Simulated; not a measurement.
The system is EuFe2P2, space group I4/mmm.

```xyz
5
Lattice="-1.8880 1.8880 5.4011 1.8880 -1.8880 5.4011 1.8880 1.8880 -5.4011" Properties=species:S:1:pos:R:3 pbc="T T T"
Eu    0.0000    0.0000    0.0000
Fe    0.0000    1.8880    2.7006
Fe    1.8880    0.0000    2.7006
P     0.0000    0.0000    7.0290
P     0.0000    0.0000    3.7733
```

Level of theory: PBE with U = 6 eV on Eu f; plane-wave spin-polarised DFT, collinear, default PAW files, self-consistent single point. Run with cutoff 420 eV, 14×14×14 k-mesh, Fermi-Dirac occupations, smearing width 0.15 eV, search for lower states off, initial order ferro +++, supercell matrix ([1, 0, 0], [0, 1, 0], [0, 0, 1]), start orbitals atoms, starting moments 7 2.8 2.8 0 0 μB. The run is spin-polarised. Functional: PBE with U = 6 eV on Eu f. The cell is a computed entry of a database, at its computed volume; whether it is the phase that this substance takes at low temperature was not checked, so the results belong to this structure alone. The program's own search for lower states was off in the run that this rests on. The 4f shell is half filled, so it carries no orbital moment to first order.

Question: What does the calculation give for the site moment?

By Hund's rule a half-filled 4f shell holds seven parallel spins, so Eu carries about 7 μB. The site moments add up to 6.75 μB, near the cell's 6.97 μB; the rest lies between the atoms. Symmetry leaves 3 kinds of site among the 5 atoms, and equivalent atoms carry values of equal size. Of the site moment by atom, the largest in size is 6.88 μB, on Eu1.

Site moment by atom:

| atom | site moment (μB) |
| --- | --- |
| Eu1 | 6.88 |
| Fe2 | -0.05 |
| Fe3 | -0.05 |
| P4 | -0.02 |
| P5 | -0.02 |

The run (SCF, PBE+U, spin-polarised, EuFe2P2, 5 atoms, k-mesh 14×14×14, cutoff 420 eV) took 69 s on 4 threads of Arm Neoverse V2, shared host.

[Logs and program files are shortened in this print: banners, set-up blocks, solver, clock and traceback lines can be left out without a mark of their own.]

[Logs are printed without paths, hosts, clocks, repeated set-up lines and the standing remarks that a program may print on its own settings, such as how far it seeks lower states.]

[Hosts, paths, dates, database ids (printed as entryN), source tags and the programs' standing remarks are cut or masked in the printed files.]

[Where a cell is said to come from a database of computed structures, the database is the Materials Project.]
